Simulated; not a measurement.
# NaHgF3 (model structure): what the settings do to the optical spectrum, part 2 of 2

Aim: to see which settings the spectrum of NaHgF3 (model structure) depends on, and what each costs. The cell was made here by substitution or stacking, whether or not such a phase is known. It was built so: All Cd replaced by Hg and K replaced by Na in the Pm-3m structure of KCdF3.

DFT, PBE, plane-wave PAW, default files, scalar-relativistic, independent-particle optical response without local fields.

So far, electronic dielectric constant ε∞, mean over x, y and z (by symmetry where fewer were run): step 3 (spectrum) 2.97.

### 5. Norm-conserving files

The geometry of step 3 again, with the potentials and the cutoff changed.

Another family of potentials for the same physics.

This step: DFT, PBE, plane waves, norm-conserving files, scalar-relativistic, independent-particle optical response without local fields.

Contents of input.yaml:

```yaml
crystal:
  lattice:
    - [4.5605912739, 0.0, 0.0]
    - [0.0, 4.5605912739, 0.0]
    - [0.0, 0.0, 4.5605912739]
  atoms:
    - { symbol: Hg, position: [0.5, 0.5, 0.5] }
    - { symbol: Na, position: [0.0, 0.0, 0.0] }
    - { symbol: F, position: [0.5, 0.5, 0.0] }
    - { symbol: F, position: [0.5, 0.0, 0.5] }
    - { symbol: F, position: [0.0, 0.5, 0.5] }
kpoints:
  mp_grid: { grid: [5, 5, 5] }
scf:
  occupations: { method: fixed }
hamiltonian:
  xc: pbe
  pseudopotentials: { kind: nc }
output:
  optics:
    e_range: [0, 22]
    de: 0.05
    sigma: 0.1
    nscf_kmesh: { grid: [8, 8, 8] }
    bands: { spectra_wanted_up_to: 22 }
```

The cutoff isn't typed and follows the default for these files.

Started as:

```bash
$ dft run input.yaml --threads 4 --pin off --max-ram 8192MiB --backend cpu --events-out ev --progress --plain --runs-dir out
```

Numbers of over 12 decimals in the logs are rounded to 6 here.

Output:

```text
[...]
Crystal: 5 atoms, lattice volume = 94.856 Å³
Basis set: ecut = 1320 eV, 10395 PW (Γ)
Bands: 30, of which v1, the nominal top of the filled ones, is band 25 counted from 1 (24 counted from 0)
[...]
k-points: 10 of 125
[...]
SCF 1 converged in 9 iterations: F = -7825.893793 eV  dr2 = 4.13e-9
[...]
SCF converged after 9 iterations
Free energy (F): -7825.893793 eV
[...]
Fermi energy:    2.891030 eV
[...]
(head of the table of spectra)
# eps_inf(xx yy zz) = 2.976891 2.976891 2.976891
# eps_inf_bands = all
# eps_inf_summed_bands(xx yy zz) = 2.892945 2.892945 2.892945
# eps_inf_completed(xx yy zz) = 2.976891 2.976891 2.976891
# k_sum = mesh_cells
# eps2_relative_error = 0.0008
# eps_inf_relative_error = 0.0040
# f_sum_n_eff(xx yy zz) = 24.251583 24.251583 24.251583 of n_electrons = 50.000000
# f_sum_n_eff_momentum_only(xx yy zz) = 25.914125 25.914125 25.914125
# n_bands = 72
# n_bands_set_by = photon_energy
# valid_up_to_ev = 33.851823
# evaluated_top_ev = 150.000000
# band_completion = completed
# lanczos_steps = 12
# wanted_up_to_ev = 22.000000
# change_inside_cells = 0.0002 (estimated)
```

Wall time 74 s (4 threads of Arm Neoverse V1, shared host); peak memory 2 GiB; 4.9 min of CPU time.

Numbers from this step:

```
electronic dielectric constant ε∞, mean over x, y and z (by symmetry where fewer were run)                                                          : 2.977
absorption onset, first axis (α over 10⁴ cm⁻¹, or the direct gap if that lies higher)                                                               : 2.831 eV
main peak of Im epsilon, first axis                                                                                                                 : 4.224 eV
centre of weight of the strongest loss peak in the window                                                                                           : 15.61 eV
photocurrent from vertical transitions in a film 500 nm thick on a perfect mirror (two passes), AM1.5G, no front reflection, all carriers collected : 2.835 mA/cm²
least direct gap on the mesh                                                                                                                        : 2.810 eV
spectra valid up to                                                                                                                                 : 33.85 eV
program's estimate of the k-sum error in Im epsilon                                                                                                 : 0.08 %
electrons in the f-sum                                                                                                                              : 24.25
```

The Im ε has structure finer than the step of the table below, so its rows give means over 0.5 eV, whole bins alone (the curve runs from 0 to 22 eV). Peaks (eV: height): base run 4.25: 3.63, 8.15: 1.87, 12.20: 1.54, 20.25: 0.928; norm-conserving files 4.20: 3.63, 8.15: 1.87, 12.20: 1.54, 20.20: 0.921.

The runs together. Im ε against photon energy; means over each step:

```
photon energy (eV)  base run  norm-conserving files
               2.0         0                      0
               2.5    8.5e-4                0.00156
               3.0     0.741                  0.784
               3.5      2.85                   2.85
               4.0      3.45                   3.46
               4.5      2.46                   2.43
               5.0      1.35                   1.36
               5.5      1.30                   1.28
               6.0     0.630                  0.625
               6.5     0.471                  0.465
               7.0     0.696                  0.693
               7.5     0.865                  0.869
               8.0      1.26                   1.27
               8.5     0.626                  0.607
               9.0     0.643                  0.649
               9.5      1.10                   1.11
              10.0      1.23                   1.23
              10.5      1.01                  0.993
              11.0     0.910                  0.909
              11.5      1.16                   1.15
              12.0      1.37                   1.37
              12.5      1.38                   1.38
              13.0      1.25                   1.25
              13.5      1.41                   1.41
              14.0      1.23                   1.21
              14.5     0.788                  0.784
              15.0     0.690                  0.686
              15.5     0.779                  0.782
              16.0     0.983                  0.985
              16.5     0.906                  0.900
              17.0     0.687                  0.683
              17.5     0.557                  0.555
              18.0     0.431                  0.430
              18.5     0.503                  0.503
              19.0     0.562                  0.564
              19.5     0.543                  0.538
              20.0     0.621                  0.631
              20.5     0.640                  0.626
              21.0     0.466                  0.464
              21.5     0.476                  0.474
```

ε∞ hardly moves (2.972 to 2.977), the least direct gap goes from 2.83 to 2.81 eV, the onset goes from 2.85 to 2.83 eV and the main peak hardly moves (4.231 to 4.224 eV), at 3.4 times the base run's time.

### 6. All-electron LAPW

An all-electron basis checks the pseudopotential approximation; it sums at mesh points, without interpolation.

This step: DFT, PBE, all-electron LAPW, scalar-relativistic, independent-particle optical response without local fields.

Changes to input.yaml since step 5:

```diff
@@ -17,3 +17,3 @@
   xc: pbe
-  pseudopotentials: { kind: nc }
+  pseudopotentials: { kind: all_electron, lapw: {} }
 output:
```

Output:

```text
[...]
Crystal: 5 atoms, lattice volume = 94.856 Å³
Basis set: ecut = 391.597996 eV, 1743 PW (Γ), exchange–correlation at level 2
Bands: 48, of which v1, the nominal top of the filled ones, is band 40 counted from 1 (39 counted from 0)
[...]
k-points: 10 of 125
[...]
SCF 1 converged in 13 iterations: F = -546406.688640 eV  dr2 = 5.11e-12
[...]
SCF converged after 13 iterations
Free energy (F): -546406.688640 eV
[...]
Fermi energy:    3.653272 eV
[...]
(head of the table of spectra)
# eps_inf(xx yy zz) = 2.911338 2.911338 2.911338
# eps_inf_bands = summed_not_served
# eps_inf_summed_bands(xx yy zz) = 2.911338 2.911338 2.911338
# eps_inf_relative_error = 0.0064
# f_sum_n_eff(xx yy zz) = 27.275976 27.275976 27.275976 of n_electrons = 80.000000
# n_bands = 97
# n_bands_set_by = photon_energy
# valid_up_to_ev = 40.041235
# evaluated_top_ev = 385.050000
```

Run time: 66 s. Hardware: 4 threads; peak memory 0.93 GiB.

Numbers from this step:

```
electronic dielectric constant ε∞, mean over x, y and z (by symmetry where fewer were run) : 2.911
centre of weight of the strongest loss peak in the window                                  : 15.78 eV
least direct gap on the mesh                                                               : 2.832 eV
bands summed                                                                               : 97
spectra valid up to                                                                        : 40.04 eV
electrons in the f-sum                                                                     : 27.28
```

The sum runs over mesh points 0.17 Å⁻¹ apart with no interpolation, so peaks are partly noise of the mesh and static values carry its error.

The Im ε has structure finer than the step of the table below, so its rows give means over 0.5 eV, whole bins alone (the curve runs from 0 to 22 eV). Peaks (eV: height): base run 4.25: 3.63, 8.15: 1.87, 12.20: 1.54, 20.25: 0.928; all-electron LAPW 3.15: 2.17, 3.60: 5.02, 4.05: 5.13, 5.15: 2.04, 8.20: 2.16, 12.55: 1.70, 13.40: 1.80.

The runs together. The Im ε by photon energy; means over each step:

```
photon energy (eV)  base run  all-electron LAPW
               2.0         0                  0
               2.5    8.5e-4            0.00444
               3.0     0.741              0.812
               3.5      2.85               2.98
               4.0      3.45               3.36
               4.5      2.46               2.24
               5.0      1.35               1.58
               5.5      1.30               1.21
               6.0     0.630              0.586
               6.5     0.471              0.497
               7.0     0.696              0.650
               7.5     0.865              0.941
               8.0      1.26               1.23
               8.5     0.626              0.589
               9.0     0.643              0.680
               9.5      1.10               1.04
              10.0      1.23               1.35
              10.5      1.01              0.956
              11.0     0.910              0.872
              11.5      1.16               1.17
              12.0      1.37               1.38
              12.5      1.38               1.45
              13.0      1.25               1.08
              13.5      1.41               1.53
              14.0      1.23               1.17
              14.5     0.788              0.792
              15.0     0.690              0.699
              15.5     0.779              0.792
              16.0     0.983              0.972
              16.5     0.906              0.882
              17.0     0.687              0.701
              17.5     0.557              0.537
              18.0     0.431              0.439
              18.5     0.503              0.522
              19.0     0.562              0.544
              19.5     0.543              0.552
              20.0     0.621              0.599
              20.5     0.640              0.661
              21.0     0.466              0.452
              21.5     0.476              0.495
```

ε∞ goes from 2.97 to 2.91, the least direct gap stays at 2.83 eV and the centre of weight of the strongest loss peak goes from 15.6 to 15.8 eV, at 3.1 times the base run's time. This run lacks the estimate for the higher bands; the summed bands alone gave 2.89 in the other. Part of this change is the error of a sum at mesh points without interpolation, not the method.

### 7. Runs side by side

Times are for 4 threads of Arm Neoverse V1, shared host. Results by setting:

```
no.                                              run  centre of weight of the strongest loss peak in the window (eV)  electronic dielectric constant ε∞, mean over x, y and z (by symmetry where fewer were run)  least direct gap on the mesh (eV)   time  memory (GiB)
  1                                         spectrum                                                           15.63                                                                                       2.972                              2.835   21 s           1.0
  2  sum at the mesh points, 7×7×7 (k not converged)                                                           5.715                                                                                       2.972                              2.835  6.3 s          0.45
  3                            norm-conserving files                                                           15.61                                                                                       2.977                              2.810   74 s           2.0
  4              all-electron LAPW (k not converged)                                                           15.78                                                                                       2.911                              2.832   66 s          0.93
```

### 8. Outcome

| Quantity | Value |
| --- | --- |
| electronic dielectric constant ε∞, mean over x, y and z (by symmetry where fewer were run) (independent particles) | 2.97 |
| absorption onset, first axis (α over 10⁴ cm⁻¹, or the direct gap if that lies higher) | 2.85 eV |
| main peak of Im epsilon, first axis | 4.23 eV |
| centre of weight of the strongest loss peak in the window, first axis | 15.6 eV |
| photocurrent from vertical transitions in a film 500 nm thick on a perfect mirror (two passes), AM1.5G, no front reflection, all carriers collected | 2.70 mA/cm² |

**Reading.** ε∞ changes by under 1 % in “all-electron LAPW, against the summed bands alone”, “norm-conserving files” and “sum at the mesh points, 7×7×7”. Absorption passes 10⁴ cm⁻¹ from the direct gap on, 2.83 eV, inside the visible range. Excitons and phonon-assisted transitions are missing, and so are local fields; PBE gaps are as a rule too small, which pulls the onset down and ε∞ up, while the missing spin-orbit coupling works the other way with such heavy atoms. In the base run ε includes the program's bounded estimate of what the bands above those summed add. Spin-orbit coupling is left out although heavy atoms are present. The cell grew by 47 % in the relaxation, which can come from the guessed start or, where layers or molecules are weakly bound, from the missing dispersion term; a larger cell lowers ε.

[Logs are printed without paths, hosts, clocks, repeated set-up lines and the standing remarks that a program may print on its own settings, such as how far it seeks lower states.]

[Hosts, paths, dates, database ids (printed as entryN), source tags and the programs' standing remarks are cut or masked in the printed files.]
